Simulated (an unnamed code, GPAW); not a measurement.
## Accuracy in the optics of GeBr2 (model structure)

How far do the settings move the optical read-outs of GeBr2 (model structure)? The cell was made here by substitution or stacking, whether or not such a phase is known. The cell is first relaxed with the unnamed code.

Calculated with GPAW 26.7.0; DFT, RPBE, plane-wave PAW (GPAW data sets), scalar-relativistic, RPA, optical limit.

This is a report of a sequence of runs, with most program output left out.

### Step 1. Set-up

The cell holds 3 atoms: 2 Br and 1 Ge. Cell: a = 3.775 Å, b = 3.775 Å, c = 30.007 Å, α = 90.0°, β = 90.0°, γ = 120.0°. All I replaced by Br in a single layer of GeI2. Vacuum lies along c. The height across the vacuum is the one that the program set for its solve, not the one typed.

### Step 2. Relaxation

Spectra hang on bond lengths, so the cell is first brought to its minimum.

This step: DFT, RPBE, plane-wave PAW, default files, scalar-relativistic, relaxation (unnamed code).

The input, input.yaml:

```yaml
crystal:
  lattice:
    - [3.7751105509, 2.9e-09, 0.0]
    - [-1.887555278, 3.2693416378, 0.0]
    - [0.0, 0.0, 19.395]
  atoms:
    - { symbol: Br, position: [0.0, 0.0, 0.58000178] }
    - { symbol: Br, position: [0.6666666667, 0.3333333333, 0.41999822] }
    - { symbol: Ge, position: [0.3333333333, 0.6666666667, 0.5] }
  periodic: [true, true, false]
kpoints:
  mp_grid: { grid: [7, 7, 1] }
scf:
  occupations: { method: fermi_dirac, width: 0.05 }
hamiltonian:
  xc: rpbe
output:
  forces: true
  stress: true
relax:
  f_tol: 0.02
  max_steps: 50
  cell: {}
```

Started as:

```console
> dft run input.yaml --threads 1 --pin off --max-ram 4096MiB --backend cpu --events-out ev --progress --plain --runs-dir out
```

It took 34 s on 1 thread of Arm Neoverse V1, shared host; peak memory 0.54 GiB.

With the open boundary the program solves in a cell lengthened to 30.0 Å along the normal; volumes below are of that cell.

Step by step:

```csv
step,energy less that of the first step (eV),largest force component (eV/Å),volume (Å³)
1,0.0000,1.3750,370.34
2,-0.3867,0.0076,383.23
3,-0.5077,0.0081,411.44
4,-0.5511,0.0060,439.58
5,-0.5520,0.0021,444.37
6*,-0.5561,0.0023,444.37
7,-0.5564,0.0005,446.61
8*,-0.5564,0.0006,446.61
```

Relaxation steps marked * repeat the geometry before them on a plane-wave basis chosen anew for their cell, so energy and pressure can jump there.

Forces are held to the 12 operations that the run works with; a distortion that breaks them can't arise in this run.

```csv
cell as run,before,after,change
a (Å),3.775,4.146,+9.8 %
b (Å),3.775,4.146,+9.8 %
```

The atoms that moved most (Å, along periodic axes as changes of fractional coordinates times the final cell, across vacuum about the mean position):

```csv
atom,dx,dy,dz,length
Br2,0.000,0.000,-0.054,0.054
Br1,0.000,0.000,0.054,0.054
```

Final coordinates:

```cif
data_structure
_symmetry_space_group_name_H-M 'P 1'
_symmetry_Int_Tables_number 1
_cell_length_a 4.1456
_cell_length_b 4.1456
_cell_length_c 30.0065
_cell_angle_alpha 90.000
_cell_angle_beta 90.000
_cell_angle_gamma 120.000
_cell_volume 446.61
loop_
_atom_site_label
_atom_site_type_symbol
_atom_site_fract_x
_atom_site_fract_y
_atom_site_fract_z
_atom_site_occupancy
Br1 Br 0.00000 0.00000 0.37670 1
Br2 Br 0.66667 0.33333 0.26966 1
Ge3 Ge 0.33333 0.66667 0.32318 1
```

The relaxation ends with a largest force component of 5.6e-4 eV/Å.

### Step 3. Ground state

The self-consistent density comes first; it also tells whether there is a gap, which decides the occupations and the need for a Drude term.

This step: DFT, RPBE, plane-wave PAW (GPAW data sets), scalar-relativistic, ground state (GPAW 26.7.0).

The cell differs from the one that the last finished run ended in (c 30.007 → 19.395 Å).

The input, gs.py:

```python
from ase import Atoms
from ase.dft.bandgap import bandgap
from gpaw import GPAW, PW, FermiDirac

atoms = Atoms(['Br', 'Br', 'Ge'],
              cell=[[4.145635358615, 0.000000003217, 0.000000000000],
                    [-2.072817682093, 3.590225533779, 0.000000000000],
                    [0.000000000000, 0.000000000000, 19.395000000000]],
              scaled_positions=[[0.000000000000, 0.000000000000, 0.582801877300],
                                [0.666666666667, 0.333333333333, 0.417198122700],
                                [0.333333333333, 0.666666666667, 0.500000000000]],
              pbc=[True, True, False])
atoms.calc = GPAW(mode=PW(500), xc='RPBE', kpts={'size': (6, 6, 1), 'gamma': True},
                  occupations=FermiDirac(0.05), maxiter=150, txt='gs.txt')
print('energy (eV)', atoms.get_potential_energy())
print('Fermi level (eV)', atoms.calc.get_fermi_level())
print('valence electrons', atoms.calc.get_number_of_electrons())
print('gap (eV)', bandgap(atoms.calc, output=None)[0])
print('direct gap (eV)', bandgap(atoms.calc, direct=True, output=None)[0])
atoms.calc.write('gs.gpw')
```

Started as:

```console
> OMP_NUM_THREADS=1 python gs.py
```

Read-outs, printed or worked out from the files:

```
energy                 : -8.773 eV
Fermi energy           : -2.651 eV
gap on the k-mesh      : 2.430 eV
direct gap on the mesh : 2.921 eV
electrons              : 18
```

There is a gap, 2.43 eV on this mesh (points off the mesh can give less), so no carriers' term is needed.

### Step 4. Bands for the response

The response needs many more empty bands than the density does.

This step: DFT, RPBE, plane-wave PAW (GPAW data sets), scalar-relativistic, bands at fixed density (GPAW 26.7.0).

The input, nscf.py:

```python
from ase.dft.bandgap import bandgap
from gpaw import GPAW, FermiDirac

calc = GPAW('gs.gpw').fixed_density(kpts={'size': (18, 18, 1), 'gamma': True}, nbands=59, convergence={'bands': 53},
                                    occupations=FermiDirac(0.001), txt='nscf.txt')
print('gap (eV)', bandgap(calc, output=None)[0])
print('direct gap (eV)', bandgap(calc, direct=True, output=None)[0])
print('top band over the Fermi level (eV)', min(calc.get_eigenvalues(kpt=k)[52] for k in range(len(calc.get_ibz_k_points()))) - calc.get_fermi_level())
calc.write('full.gpw', mode='all')
```

Started as:

```console
> OMP_NUM_THREADS=1 python nscf.py
```

Read-outs, printed or worked out from the files:

* direct gap on the mesh: 2.906 eV

### Step 5. Dielectric function, RPA

Transitions between filled and empty bands, summed over the zone, give the optical response, so mesh, band count and broadening shape it.

The induced potential is part of this response.

This step: DFT, RPBE, plane-wave PAW (GPAW data sets), scalar-relativistic, RPA, optical limit (GPAW 26.7.0).

The input, df.py:

```python
from gpaw.response.df import DielectricFunction

df = DielectricFunction('full.gpw', frequencies={'type': 'nonlinear', 'domega0': 0.03, 'omega2': 8},
                        ecut=50,
                        eta=0.1,
                        nbands=53,
                        truncation='2D',
                        txt='df.txt')
for direction in ['x', 'z']:
    df.get_polarizability(xc='RPA', direction=direction, filename=f'df_{direction}.csv')
```

Started as:

```console
> OMP_NUM_THREADS=1 python df.py
```

Numbers from this step:

```
static polarisability along x : 2.348 Å
strongest absorbance peak     : 4.591 eV
peak absorbance               : 19.26 %
```

The absorbance of the free sheet, E ∥ x has structure finer than the step of the table below, so its rows give means over 0.5 eV, whole bins alone (the curve runs from 0 to 17.5 eV). Peaks (eV: height): 4.61: 19.2, 9.68: 7.18, 12.34: 9.02.

Values under the direct gap are tails of Lorentzian lines. Absorbance of the free sheet, E ∥ x against photon energy; means over each step:

photon energy (eV), absorbance of the free sheet, E ∥ x (%) and a bar:
```
      0.5        0.0 
      1.0        0.0 
      1.5        0.0 
      2.0        0.1 
      2.5        0.2 
      3.0        1.0 ##
      3.5        4.7 ########
      4.0       11.6 ###################
      4.5       18.0 ##############################
      5.0       12.6 #####################
      5.5       10.4 #################
      6.0        7.7 #############
      6.5        2.0 ###
      7.0        1.3 ##
      7.5        2.2 ####
      8.0        2.5 ####
      8.5        2.5 ####
      9.0        4.7 ########
      9.5        6.4 ###########
     10.0        6.6 ###########
     10.5        5.6 #########
     11.0        4.5 #######
     11.5        4.7 ########
     12.0        5.9 ##########
     12.5        7.6 #############
     13.0        4.8 ########
     13.5        4.1 #######
     14.0        4.3 #######
     14.5        3.7 ######
     15.0        3.5 ######
     15.5        3.4 ######
     16.0        3.4 ######
     16.5        3.1 #####
     17.0        2.8 #####
```

### Step 6. Local-field cutoff, 100 eV

The size of the dielectric matrix is changed.

The input, df.py:

```python
from gpaw.response.df import DielectricFunction

df = DielectricFunction('full.gpw', frequencies={'type': 'nonlinear', 'domega0': 0.03, 'omega2': 8},
                        ecut=100,
                        eta=0.1,
                        nbands=53,
                        truncation='2D',
                        txt='df.txt')
for direction in ['z']:
    df.get_polarizability(xc='RPA', direction=direction, filename=f'df_{direction}.csv')
```

Started as:

```console
> OMP_NUM_THREADS=1 python df.py
```

The Im polarisability per area has structure finer than the step of the table below, so its rows give means over 0.5 eV, whole bins alone (the curve runs from 0 to 17.5 eV). Peaks (eV: height): base run 8.15: 0.501, 12.10: 0.389, 16.85: 0.822; local-field cutoff, 100 eV 8.39: 0.509, 12.10: 0.392, 16.85: 0.812.

The runs together. Table of Im polarisability per area by photon energy; means over each step:

```csv
photon energy (eV),base run (Å),"local-field cutoff, 100 eV (Å)"
0.5,2.0e-4,2.0e-4
1.0,4.1e-4,4.1e-4
1.5,6.5e-4,6.4e-4
2.0,9.5e-4,9.3e-4
2.5,0.00157,0.00153
3.0,0.00584,0.00556
3.5,0.00598,0.00570
4.0,0.00777,0.00734
4.5,0.0129,0.0120
5.0,0.0211,0.0205
5.5,0.0197,0.0195
6.0,0.0145,0.0144
6.5,0.0341,0.0342
7.0,0.0266,0.0265
7.5,0.0633,0.0601
8.0,0.315,0.287
8.5,0.383,0.398
9.0,0.173,0.178
9.5,0.199,0.201
10.0,0.167,0.169
10.5,0.137,0.137
11.0,0.173,0.173
11.5,0.260,0.259
12.0,0.341,0.342
12.5,0.207,0.211
13.0,0.234,0.231
13.5,0.368,0.365
14.0,0.412,0.411
14.5,0.401,0.400
15.0,0.378,0.377
15.5,0.425,0.421
16.0,0.579,0.573
16.5,0.698,0.686
17.0,0.761,0.755
```

### Step 7. Scissors of 0.5 eV

A scissors shift moves all empty bands up rigidly, as a cheap stand-in for the quasiparticle correction.

The input, df.py:

```python
from gpaw.response.df import DielectricFunction

df = DielectricFunction('full.gpw', frequencies={'type': 'nonlinear', 'domega0': 0.03, 'omega2': 8},
                        ecut=50,
                        eta=0.1,
                        nbands=53,
                        truncation='2D',
                        eshift=0.5,
                        txt='df.txt')
for direction in ['x']:
    df.get_polarizability(xc='RPA', direction=direction, filename=f'df_{direction}.csv')
```

Started as:

```console
> OMP_NUM_THREADS=1 python df.py
```

Read-outs, printed or worked out from the files:

| Item | Value |
| --- | --- |
| static polarisability along x | 2.147 Å |
| strongest absorbance peak | 5.084 eV |
| peak absorbance | 20.87 % |

The absorbance of the free sheet has structure finer than the step of the table below, so its rows give means over 0.5 eV, whole bins alone (the curve runs from 0 to 17.5 eV). Peaks (eV: height): base run 4.61: 19.2, 9.68: 7.18, 12.34: 9.02; scissors of 0.5 eV 5.08: 20.9, 10.17: 7.55, 12.83: 9.41.

The runs together. Table of absorbance of the free sheet by photon energy; means over each step:

```csv
photon energy (eV),base run (%),scissors of 0.5 eV (%)
0.5,0.00366,0.00263
1.0,0.0150,0.0106
1.5,0.0392,0.0266
2.0,0.0897,0.0565
2.5,0.219,0.116
3.0,1.03,0.267
3.5,4.73,1.21
4.0,11.6,5.36
4.5,18.0,12.9
5.0,12.6,19.6
5.5,10.4,13.8
6.0,7.71,11.3
6.5,2.03,8.33
7.0,1.31,2.19
7.5,2.15,1.41
8.0,2.52,2.30
8.5,2.48,2.68
9.0,4.72,2.63
9.5,6.43,4.98
10.0,6.64,6.76
10.5,5.58,6.98
11.0,4.46,5.86
11.5,4.65,4.68
12.0,5.93,4.87
12.5,7.56,6.16
13.0,4.79,7.93
13.5,4.09,5.02
14.0,4.29,4.28
14.5,3.69,4.47
15.0,3.54,3.85
15.5,3.40,3.68
16.0,3.42,3.54
16.5,3.09,3.55
17.0,2.78,3.20
```

The static polarisability goes from 2.35 to 2.15 Å and the strongest peak goes from 4.59 to 5.08 eV.

### Step 8. Tetrahedron sum

Tetrahedron integration interpolates energies linearly between mesh points.

df.py: that of step 7 with these lines changed.

```diff
@@ -7,3 +7,3 @@
                         truncation='2D',
-                        eshift=0.5,
+                        integrationmode='tetrahedron integration',
                         txt='df.txt')
```

Started as:

```console
> OMP_NUM_THREADS=1 python df.py
```

This step gave:

```
static polarisability along x : 2.375 Å
strongest absorbance peak     : 4.561 eV
peak absorbance               : 19.23 %
```

The tetrahedron sum gives smoother curves; where it departs from the point sum, at least one of the two isn't converged on this mesh.

The absorbance of the free sheet has structure finer than the step of the table below, so its rows give means over 0.5 eV, whole bins alone (the curve runs from 0 to 17.5 eV). Peaks (eV: height): base run 4.61: 19.2, 9.68: 7.18, 12.34: 9.02; tetrahedron sum 4.56: 19.2, 12.26: 9.22.

The runs together. Table of absorbance of the free sheet by photon energy; means over each step:

```csv
photon energy (eV),base run (%),tetrahedron sum (%)
0.5,0.00366,0.00372
1.0,0.0150,0.0153
1.5,0.0392,0.0398
2.0,0.0897,0.0912
2.5,0.219,0.223
3.0,1.03,1.06
3.5,4.73,4.79
4.0,11.6,12.0
4.5,18.0,18.1
5.0,12.6,12.6
5.5,10.4,10.5
6.0,7.71,7.40
6.5,2.03,2.07
7.0,1.31,1.36
7.5,2.15,2.25
8.0,2.52,2.59
8.5,2.48,2.42
9.0,4.72,4.46
9.5,6.43,6.13
10.0,6.64,6.70
10.5,5.58,5.93
11.0,4.46,4.77
11.5,4.65,4.88
12.0,5.93,6.42
12.5,7.56,7.37
13.0,4.79,4.94
13.5,4.09,3.99
14.0,4.29,4.29
14.5,3.69,3.68
15.0,3.54,3.64
15.5,3.40,3.38
16.0,3.42,3.44
16.5,3.09,3.12
17.0,2.78,2.77
```

The static polarisability goes from 2.35 to 2.37 Å and the strongest peak goes from 4.59 to 4.56 eV.

### Step 9. Coarser mesh, 12×12×1

A change of the response mesh tests the sum over the zone.

This step: DFT, RPBE, plane-wave PAW (GPAW data sets), scalar-relativistic, bands at fixed density (GPAW 26.7.0).

nscf.py: that of step 4 with these lines changed.

```diff
@@ -3,3 +3,3 @@
 
-calc = GPAW('gs.gpw').fixed_density(kpts={'size': (18, 18, 1), 'gamma': True}, nbands=59, convergence={'bands': 53},
+calc = GPAW('gs.gpw').fixed_density(kpts={'size': (12, 12, 1), 'gamma': True}, nbands=59, convergence={'bands': 53},
                                     occupations=FermiDirac(0.001), txt='nscf.txt')
```

Started as:

```console
> OMP_NUM_THREADS=1 python nscf.py
```

Read-outs, printed or worked out from the files:

| Quantity | Value |
| --- | --- |
| direct gap on the mesh | 2.920 eV |

### Step 10. Dielectric function on the coarser mesh, 12×12×1

This step: DFT, RPBE, plane-wave PAW (GPAW data sets), scalar-relativistic, RPA, optical limit (GPAW 26.7.0).

df.py: that of step 8 with these lines changed.

```diff
@@ -7,3 +7,2 @@
                         truncation='2D',
-                        integrationmode='tetrahedron integration',
                         txt='df.txt')
```

Started as:

```console
> OMP_NUM_THREADS=1 python df.py
```

Numbers from this step:

| Quantity | Value |
| --- | --- |
| static polarisability along x | 2.348 Å |

The sum runs over mesh points 0.15 Å⁻¹ apart with no interpolation, so peaks are partly noise of the mesh and static values carry its error.

The absorbance of the free sheet has structure finer than the step of the table below, so its rows give means over 0.5 eV, whole bins alone (the curve runs from 0 to 17.5 eV). Peaks (eV: height): base run 4.61: 19.2, 9.68: 7.18, 12.34: 9.02; dielectric function on the coarser mesh, 12×12×1 4.52: 19.6, 9.48: 7.13, 12.26: 8.85.

The runs together. Absorbance of the free sheet against photon energy; means over each step:

```csv
photon energy (eV),base run (%),"dielectric function on the coarser mesh, 12×12×1 (%)"
0.5,0.00366,0.00366
1.0,0.0150,0.0150
1.5,0.0392,0.0392
2.0,0.0897,0.0897
2.5,0.219,0.219
3.0,1.03,1.04
3.5,4.73,4.70
4.0,11.6,11.7
4.5,18.0,17.8
5.0,12.6,12.6
5.5,10.4,10.5
6.0,7.71,7.73
6.5,2.03,2.01
7.0,1.31,1.31
7.5,2.15,2.15
8.0,2.52,2.53
8.5,2.48,2.47
9.0,4.72,4.63
9.5,6.43,6.49
10.0,6.64,6.58
10.5,5.58,5.65
11.0,4.46,4.40
11.5,4.65,4.70
12.0,5.93,6.00
12.5,7.56,7.49
13.0,4.79,4.83
13.5,4.09,4.03
14.0,4.29,4.33
14.5,3.69,3.73
15.0,3.54,3.49
15.5,3.40,3.43
16.0,3.42,3.39
16.5,3.09,3.06
17.0,2.78,2.86
```

The static polarisability stays at 2.35 Å.

### Step 11. Result

Missteps, static runs and runs along another axis are left out of this table.

Results by setting:

```csv
no.,run,static polarisability along x (Å)
1,"dielectric function, RPA",2.348
2,scissors of 0.5 eV,2.147
3,tetrahedron sum,2.375
4,"dielectric function on the coarser mesh, 12×12×1 (k not converged)",2.348
```

### Step 12. Outcome

| Quantity | Value |
| --- | --- |
| static polarisability along x | 2.35 Å |
| strongest absorbance peak | 4.59 eV |
| peak absorbance | 19.3 % |

The static polarisability moves most in “scissors of 0.5 eV” (-9 %) and “tetrahedron sum” (+1 %). It changes by under 1 % in “dielectric function on the coarser mesh, 12×12×1”. In the base run the highest peak of the absorbance is 19.3 % of normally incident light, at 4.59 eV (E ∥ x, up to 17 eV). Across the runs of step 11 the static polarisability along x runs from 2.15 Å (scissors of 0.5 eV) to 2.37 Å (tetrahedron sum). Excitons and phonon-assisted transitions are missing; RPBE gaps are as a rule too small, which pulls the onset down and the polarisability up. The sum runs over mesh points, so small or evenly spaced maxima can still be ripples of the mesh. The curves end at 17 eV, about where the summed bands run out. GPAW gives the polarisability directly, with the Coulomb interaction cut off across the sheet.

[Machine, clock and banner lines and Python warnings are left out of the logs.]

[Logs are printed without paths, hosts, clocks, repeated set-up lines and the standing remarks that a program may print on its own settings, such as how far it seeks lower states.]

[Hosts, paths, dates, database ids (printed as entryN), source tags and the programs' standing remarks are cut or masked in the printed files.]
